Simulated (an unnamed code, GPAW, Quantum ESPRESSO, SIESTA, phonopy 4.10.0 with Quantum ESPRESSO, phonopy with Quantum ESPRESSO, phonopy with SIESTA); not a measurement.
## Hf (Hafnium): phonons from several programs

Wanted: supercells of Hf (Hafnium) of one size, with several sources of forces.

Program: Quantum ESPRESSO 7.5. Level of theory: DFT LDA, plane waves, GBRV ultrasoft pseudopotentials (first level). Results are calculated unless marked as measured.

This is a report of a sequence of runs, with most program output left out.

## Step 1: The structure

It takes space group P6_3/mmc (No. 194, hexagonal). Conventional cell: a = 3.197 Å, b = 3.197 Å, c = 5.058 Å, α = 90.00°, β = 90.00°, γ = 120.00°. Nearest to Hf lie 12 Hf at 3.13 to 3.20 Å.

## Step 2: A first look

A cheap run with smearing and empty bands tells whether the crystal has a gap, which sets the smearing width and the k meshes later on.

This step: DFT LDA, scalar-relativistic, plane waves, PAW; PAW set soft_1 (unnamed code).

The input, input.yaml:

```yaml
crystal:
  lattice:
    - [3.1967, 0.0, 0.0]
    - [-1.59835, 2.7684234083, 0.0]
    - [0.0, 0.0, 5.0578]
  atoms:
    - { symbol: Hf, position: [0.3333333333, 0.6666666667, 0.25] }
    - { symbol: Hf, position: [0.6666666667, 0.3333333333, 0.75] }
kpoints:
  mp_grid: { grid: [6, 6, 4] }
hamiltonian:
  xc: lda
  pseudopotentials: { kind: paw, paw: { folder: soft_1 }, xc_functional: pbe }
scf:
  occupations: { method: gaussian, width: 0.1 }
output:
  forces: true
  stress: true
  eigenvalues: true
```

Command:

```console
> dft run input.yaml --threads 4 --pin off --max-ram 9216MiB --backend cpu --events-out ev --progress --plain --runs-dir out
```

Run time: 0.59 s. Hardware: 4 threads of Arm Neoverse V2, shared host; peak memory 0.3 GiB; 1.7 s of CPU time.

Numbers from this step:

```
pressure          : -7.619 GPa
volume per atom   : 22.38 Å³
gap on the k-mesh : 0 eV
```

No gap opens on this mesh, so smearing is kept; the start stands at -7.6 GPa.

## Step 3: The level's own cell, Quantum ESPRESSO LDA

A level has its own equilibrium cell, which is sought here; levels that aren't relaxed below take the first one's cell. Plane waves with GBRV ultrasoft potentials: the basis doesn't move with the atoms and converges with the cutoff.

This step: DFT LDA, plane waves, GBRV ultrasoft pseudopotentials (Quantum ESPRESSO 7.5).

The input, relax.py:

```python
import os
import numpy as np
from ase.io import read, write
from ase.calculators.espresso import Espresso, EspressoProfile
from ase.constraints import FixSymmetry
from ase.optimize import BFGS
from ase.filters import FrechetCellFilter

def calculator(label):
    return Espresso(profile=EspressoProfile(command='mpirun -n 4 pw.x -nk 4', pseudo_dir=os.path.abspath('pseudo')), directory=label,
                    pseudopotentials={'Hf': 'Hf.upf'}, kpts=(16, 16, 8),
                    input_data=dict(ecutwfc=54.0, ecutrho=324.0, occupations='smearing', smearing='fd', degauss=0.00735, conv_thr=1e-10,
                                    mixing_beta=0.7, electron_maxstep=200, tprnfor=True, tstress=True, disk_io='none'))

atoms = read('POSCAR')
atoms.set_constraint(FixSymmetry(atoms, symprec=1e-3))
atoms.calc = calculator('relax')
opt = BFGS(FrechetCellFilter(atoms), trajectory='relax.traj')
if not opt.run(fmax=0.002, steps=80):
    raise RuntimeError('relaxation not converged')
print('cell', atoms.cell.cellpar().round(4), 'volume per atom', round(atoms.get_volume() / len(atoms), 4))
```

The input, POSCAR:

```
Hf
 1.0000000000000000
     3.1966999999999999    0.0000000000000000    0.0000000000000000
    -1.5983499999999999    2.7684234082999999    0.0000000000000000
     0.0000000000000000    0.0000000000000000    5.0578000000000003
 Hf 
   2
Direct
  0.3333333333000000  0.6666666667000000  0.2500000000000000
  0.6666666667000000  0.3333333333000000  0.7500000000000000
```

Command:

```console
> python relax.py
```

Hardware: 4 MPI ranks.

Relaxation path:

```
step  energy less that of the first step (eV)  volume (Å³)
   1                                   0.0000        44.76
   2                                  -0.0364        43.81
   3                                  -0.0680        41.76
   4                                  -0.0681        41.86
   5                                  -0.0681        41.86
   6                                  -0.0681        41.86
```

```
conventional cell, symmetrised  before  after  change
                         a (Å)   3.197  3.124  -2.3 %
                         b (Å)   3.197  3.124  -2.3 %
                         c (Å)   5.058  4.953  -2.1 %
              volume (Å³/atom)   22.38  20.93  -6.5 %
```

Final coordinates:

```
CELL_PARAMETERS angstrom
3.12367 0.00000 0.00000
-1.56184 2.70518 0.00000
0.00000 0.00000 4.95347
ATOMIC_POSITIONS crystal
Hf 0.33333 0.66667 0.25000
Hf 0.66667 0.33333 0.75000
```

Worked out from the results:

| Property | Result |
| --- | --- |
| volume per atom | 20.93 Å³ |

The cutoff is raised for this step, since the stress converges more slowly than the forces and a low one would shrink the cell.

## Step 4: Displaced cells, Quantum ESPRESSO LDA (own cell)

Moving one atom of a 2×2×2 supercell by 0.02 Å and reading all forces gives a row of force constants; symmetry keeps the number of cells small.

The input, forces.py:

```python
import os
import numpy as np
from ase.io import read, write
from ase.calculators.espresso import Espresso, EspressoProfile
from glob import glob

def calculator(label):
    return Espresso(profile=EspressoProfile(command='mpirun -n 4 pw.x -nk 4', pseudo_dir=os.path.abspath('pseudo')), directory=label,
                    pseudopotentials={'Hf': 'Hf.upf'}, kpts=(7, 7, 4),
                    input_data=dict(ecutwfc=40.0, ecutrho=240.0, occupations='smearing', smearing='fd', degauss=0.00735, conv_thr=1e-10,
                                    mixing_beta=0.7, electron_maxstep=200, tprnfor=True, tstress=False, disk_io='none'))

forces = []
for name in sorted(glob('POSCAR-*')):
    atoms = read(name, format='vasp')
    atoms.calc = calculator(name.replace('POSCAR', 'disp'))
    forces.append(atoms.get_forces())
    print(name, 'energy', round(atoms.get_potential_energy(), 6), 'eV  largest force', round(float(abs(forces[-1]).max()), 5), 'eV/A', flush=True)
np.save('forces.npy', np.array(forces))
```

The input, POSCAR:

```
Hf
 1.0000000000000000
     3.1236728012063932    0.0000000000000000    0.0000000000000000
    -1.5618364006031968    2.7051799989552348    0.0000000000000000
     0.0000000000000000    0.0000000000000000    4.9534748999999998
 Hf 
   2
Direct
  0.3333333333333334  0.6666666666666667  0.2500000000000000
  0.6666666666666665  0.3333333333333334  0.7500000000000000
```

The input, displace.py:

```python
import phonopy
from phonopy.interface.calculator import read_crystal_structure, write_supercells_with_displacements

cell, info = read_crystal_structure('POSCAR', interface_mode='vasp')
ph = phonopy.Phonopy(cell, supercell_matrix=[2, 2, 2], primitive_matrix='P')
ph.generate_displacements(distance=0.02)
write_supercells_with_displacements('vasp', ph.supercell, ph.supercells_with_displacements)
ph.save('phonopy_disp.yaml')
print(len(ph.supercells_with_displacements), 'displaced supercells of', len(ph.supercell), 'atoms')
```

Command:

```console
> python displace.py
> python forces.py
```

The largest force component is 0.14 eV/Å. The forces are taken at 40 Ry, well under the cutoff of the relaxation, so they carry a larger basis error.

## Step 5: From forces to phonons, Quantum ESPRESSO LDA (own cell)

Forces over shifts give the constants, symmetry fills in the rest, and the drift of the forces is removed so that the acoustic modes vanish at Γ. Only wavevectors that fit the supercell are exact.

The input, phonons.py:

```python
import numpy as np
import phonopy

ph = phonopy.load('phonopy_disp.yaml', produce_fc=False, is_nac=False)
f = np.load('forces.npy')
ph.forces = f - f.mean(axis=1, keepdims=True)
ph.produce_force_constants()
ph.symmetrize_force_constants()
ph.run_mesh([2, 2, 2], is_gamma_center=True)
for q, w, x in zip(ph.mesh.qpoints, ph.mesh.weights, ph.mesh.frequencies):
    print('q', np.round(q, 4), 'weight', w, 'THz', np.round(x, 3))
ph.run_mesh([15, 15, 15], is_gamma_center=True)
ph.run_thermal_properties(temperatures=[100, 300], cutoff_frequency=0.05)
for t, F, S, C in zip(*ph.thermal_properties.thermal_properties):
    print(f'T {t:.0f} K  F {F:.3f} kJ/mol  S {S:.3f} J/K/mol  Cv {C:.3f} J/K/mol')
```

Command:

```console
> python phonons.py
```

Numbers from this step:

* share of modes beyond 3i cm⁻¹ on the dense interpolated mesh: 0
* lowest frequency on the path: 0 cm⁻¹
* highest optical zone-centre mode (no LO-TO term): 114.4 cm⁻¹
* lowest optical zone-centre mode: 71.54 cm⁻¹
* lowest mode on the q mesh (acoustic ones at the zone centre apart): 49.91 cm⁻¹

No LO-TO term; unit eigenvectors of the mass-weighted matrix. Modes at Γ:

```
mode  frequency (cm⁻¹)
   1               0.0
   2               0.0
   3               0.0
   4              71.5
   5              71.5
   6             114.4
```

Displacements in mode 5 (71.5 cm⁻¹), the largest set to 1:
```
Hf1 -0.96 -1.00  0.00
Hf2  0.96  1.00  0.00
```

Displacements in mode 6 (114.4 cm⁻¹), the largest set to 1:
```
Hf1  0.00  0.00  1.00
Hf2  0.00  0.00 -1.00
```

Frequencies (cm⁻¹) at each irreducible wavevector; negative means imaginary. Frequencies by wavevector:

```
q (fractions)  star  mode 1  mode 2  mode 3  mode 4  mode 5  mode 6
        0 0 0     1       0       0       0   71.54   71.54   114.4
     -0.5 0 0     3   61.39   68.79   120.2   125.6     133   138.9
     0 0 -0.5     1   49.91   49.91   49.91   49.91   109.5   109.5
  -0.5 0 -0.5     3   97.07   97.07   100.5   100.5     152     152
```

Phonopy, no LO-TO term. The phonon branches at the labelled points (cm⁻¹):

```
    point  branch 1  branch 2  branch 3  branch 4  branch 5  branch 6
        Γ         0         0         0        72        72       114
  halfway        43        44        89        99       114       122
        M        61        69       120       126       133       139
  halfway        81        81       120       123       129       139
        K       103       104       104       123       123       141
  halfway        53        59        90       112       119       122
        Γ         0         0         0        72        72       114
  halfway        27        27        66        66        68       118
        A        50        50        50        50       110       110
  halfway        77        77        82        82       131       131
        L        97        97       100       100       152       152
  halfway        93        93       111       111       152       152
        H        94        94       119       119       152       152
  halfway        80        80        90        90       136       136
        A        50        50        50        50       110       110
jump to L        97        97       100       100       152       152
  halfway        74        86       114       115       138       149
        M        61        69       120       126       133       139
jump to H        94        94       119       119       152       152
  halfway        98        98       107       134       139       139
        K       103       104       104       123       123       141
```

The lowest mode on the 2×2×2 mesh, acoustic ones at Γ apart, lies at 50 cm⁻¹.

## Step 6: The level's own cell, GPAW LDA

A level has its own equilibrium cell, which is sought here; levels that aren't relaxed below take the first one's cell. Plane waves don't move with the atoms and converge with the cutoff; the PAW setups add fixed atomic parts.

This step: DFT LDA, scalar-relativistic, plane waves, GPAW PAW setups (GPAW 26.7.0).

The input, relax.py:

```python
import os
import numpy as np
from ase.io import read, write
from gpaw import GPAW, PW, FermiDirac
from ase.constraints import FixSymmetry
from ase.optimize import BFGS
from ase.filters import FrechetCellFilter

def calculator(label):
    return GPAW(mode=PW(650), xc='LDA', kpts={'size': (16, 16, 8), 'gamma': True}, occupations=FermiDirac(0.1),
                convergence={'forces': 1e-4, 'density': 1e-7}, maxiter=200, txt=label + '.txt')

atoms = read('POSCAR')
atoms.set_constraint(FixSymmetry(atoms, symprec=1e-3))
atoms.calc = calculator('relax')
opt = BFGS(FrechetCellFilter(atoms), trajectory='relax.traj')
if not opt.run(fmax=0.002, steps=80):
    raise RuntimeError('relaxation not converged')
print('cell', atoms.cell.cellpar().round(4), 'volume per atom', round(atoms.get_volume() / len(atoms), 4))
```

POSCAR is that of step 4.

Command:

```console
> mpirun -n 4 gpaw python relax.py
```

Little changed from the start: no atom moved by 0.005 Å and no cell edge by 0.1 %.

Worked out from the results:

```yaml
volume_per_atom: 20.91 Å³
```

Its volume is 0.1 % below that of the first level. The cutoff is raised for this step, since the stress converges more slowly than the forces and a low one would shrink the cell.

## Step 7: Forces on displaced supercells, GPAW LDA (own cell)

The input, forces.py:

```python
import os
import numpy as np
from ase.io import read, write
from gpaw import GPAW, PW, FermiDirac
from glob import glob
from ase.parallel import parprint, world

def calculator(label):
    return GPAW(mode=PW(600), xc='LDA', kpts={'size': (7, 7, 4), 'gamma': True}, occupations=FermiDirac(0.1),
                convergence={'forces': 1e-4, 'density': 1e-7}, maxiter=200, txt=label + '.txt')

forces = []
for name in sorted(glob('POSCAR-*')):
    atoms = read(name, format='vasp')
    atoms.calc = calculator(name.replace('POSCAR', 'disp'))
    forces.append(atoms.get_forces())
    parprint(name, 'energy', round(atoms.get_potential_energy(), 6), 'eV  largest force', round(float(abs(forces[-1]).max()), 5), 'eV/A', flush=True)
if world.rank == 0:
    np.save('forces.npy', np.array(forces))
```

The input, POSCAR:

```
Hf
 1.0000000000000000
     3.1228294045697753    0.0000000000000000    0.0000000000000000
    -1.5614147022848874    2.7044495960424584    0.0000000000000000
     0.0000000000000000    0.0000000000000000    4.9518474000000001
 Hf 
   2
Direct
  0.3333333333333333  0.6666666666666666  0.2500000000000000
  0.6666666666666665  0.3333333333333333  0.7500000000000000
```

displace.py is that of step 4.

Command:

```console
> python displace.py
> mpirun -n 4 gpaw python forces.py
```

The run was cut off at its time limit.

The time allotted to this level ran out, so this level gives no phonons.

## Step 8: The level's own cell, SIESTA LDA DZP

A level has its own equilibrium cell, which is sought here; levels that aren't relaxed below take the first one's cell. Strictly confined atomic orbitals (DZP) keep the basis small; forces then carry an error of the basis and a ripple from the real-space grid.

This step: DFT LDA, numerical atomic orbitals (DZP), PseudoDojo norm-conserving pseudopotentials converted to PSML (SIESTA 5.4.2).

The input, relax.py:

```python
import os
import numpy as np
from ase.io import read, write
from ase.units import Rydberg
from ase.calculators.siesta import Siesta
from ase.calculators.siesta.parameters import Species
from ase.constraints import FixSymmetry
from ase.optimize import BFGS
from ase.filters import FrechetCellFilter

def calculator(label):
    return Siesta(label='siesta', directory=label, command='mpirun -n 4 siesta < PREFIX.fdf > PREFIX.out', xc='PW92', basis_set='DZP',
                  energy_shift=0.005 * Rydberg, mesh_cutoff=800 * Rydberg, spin='non-polarized', pseudo_path=os.path.abspath('pseudo'), symlink_pseudos=True,
                  species=[Species(symbol=e, basis_set='DZP', pseudopotential=e + '.psml') for e in ['Hf']],
                  fdf_arguments={'kgrid.MonkhorstPack': ['16 0 0 0.0', '0 16 0 0.0', '0 0 8 0.0'], 'SCF.DM.Tolerance': 1e-6, 'MaxSCFIterations': 200, 'SCF.MustConverge': True,
                                 'ElectronicTemperature': '0.1 eV', 'SCF.Mixer.Weight': 0.2, 'SCF.Mixer.History': 8, 'Diag.ParallelOverK': True,
                                 'Grid.CellSampling': ['0.5 0.5 0.0', '0.5 0.0 0.5', '0.0 0.5 0.5']})

atoms = read('POSCAR')
atoms.set_constraint(FixSymmetry(atoms, symprec=1e-3))
atoms.calc = calculator('relax')
opt = BFGS(FrechetCellFilter(atoms), trajectory='relax.traj')
if not opt.run(fmax=0.002, steps=80):
    raise RuntimeError('relaxation not converged')
print('cell', atoms.cell.cellpar().round(4), 'volume per atom', round(atoms.get_volume() / len(atoms), 4))
```

The input, POSCAR:

```
Hf
 1.0000000000000000
     3.1236728012063932    0.0000000000000000    0.0000000000000000
    -1.5618364006031968    2.7051799989552348    0.0000000000000000
     0.0000000000000000    0.0000000000000000    4.9534748999999998
 Hf 
   2
Direct
  0.3333333333333334  0.6666666666666667  0.2500000000000000
  0.6666666666666665  0.3333333333333334  0.7500000000000000
```

Command:

```console
> python relax.py
```

Hardware: 4 MPI ranks.

Step by step:

```
step  energy less that of the first step (eV)  volume (Å³)
   1                                   0.0000        41.86
   2                                  -0.0021        41.64
   3                                  -0.0035        41.27
   4                                  -0.0035        41.27
   5                                  -0.0035        41.28
```

```
conventional cell, symmetrised  before  after  change
                         a (Å)   3.124  3.111  -0.4 %
                         b (Å)   3.124  3.111  -0.4 %
                         c (Å)   4.953  4.923  -0.6 %
              volume (Å³/atom)   20.93  20.64  -1.4 %
```

The relaxed structure:

```xyz
2
Lattice="3.1113 0.0000 0.0000 -1.5557 2.6945 0.0000 0.0000 0.0000 4.9234" Properties=species:S:1:pos:R:3 pbc="T T T"
Hf    0.0000    1.7963    1.2309
Hf    1.5557    0.8982    3.6926
```

Numbers from this step:

| Property | Result |
| --- | --- |
| volume per atom | 20.64 Å³ |

Its volume is 1.4 % below that of the first level.

## Step 9: Displaced cells, SIESTA LDA DZP (own cell)

The input, forces.py:

```python
import os
import numpy as np
from ase.io import read, write
from ase.units import Rydberg
from ase.calculators.siesta import Siesta
from ase.calculators.siesta.parameters import Species
from glob import glob

def calculator(label):
    return Siesta(label='siesta', directory=label, command='mpirun -n 4 siesta < PREFIX.fdf > PREFIX.out', xc='PW92', basis_set='DZP',
                  energy_shift=0.005 * Rydberg, mesh_cutoff=800 * Rydberg, spin='non-polarized', pseudo_path=os.path.abspath('pseudo'), symlink_pseudos=True,
                  species=[Species(symbol=e, basis_set='DZP', pseudopotential=e + '.psml') for e in ['Hf']],
                  fdf_arguments={'kgrid.MonkhorstPack': ['7 0 0 0.0', '0 7 0 0.0', '0 0 4 0.0'], 'SCF.DM.Tolerance': 1e-6, 'MaxSCFIterations': 200, 'SCF.MustConverge': True,
                                 'ElectronicTemperature': '0.1 eV', 'SCF.Mixer.Weight': 0.2, 'SCF.Mixer.History': 8, 'Diag.ParallelOverK': True,
                                 'Grid.CellSampling': ['0.5 0.5 0.0', '0.5 0.0 0.5', '0.0 0.5 0.5']})

forces = []
for name in sorted(glob('POSCAR-*')):
    atoms = read(name, format='vasp')
    atoms.calc = calculator(name.replace('POSCAR', 'disp'))
    forces.append(atoms.get_forces())
    print(name, 'energy', round(atoms.get_potential_energy(), 6), 'eV  largest force', round(float(abs(forces[-1]).max()), 5), 'eV/A', flush=True)
np.save('forces.npy', np.array(forces))
```

The input, POSCAR:

```
Hf
 1.0000000000000000
     3.1113478376381432    0.0000000000000000    0.0000000000000000
    -1.5556739188190718    2.6945062674044120    0.0000000000000000
     0.0000000000000000    0.0000000000000000    4.9234051000000001
 Hf 
   2
Direct
  0.3333333333333333  0.6666666666666666  0.2500000000000000
  0.6666666666666666  0.3333333333333333  0.7500000000000000
```

displace.py is that of step 7.

Command:

```console
> python displace.py
> python forces.py
```

Worked out from the results:

- net force left over, by displaced cell: 3.00e-5 eV/Å

The largest force component is 0.15 eV/Å.

[end of part 1 of 2]

[Host names and launcher messages were left out of these logs when they were recorded.]

[Logs are printed without paths, hosts, clocks, repeated set-up lines and the standing remarks that a program may print on its own settings, such as how far it seeks lower states.]

[Hosts, paths, dates, database ids (printed as entryN), source tags and the programs' standing remarks are cut or masked in the printed files.]
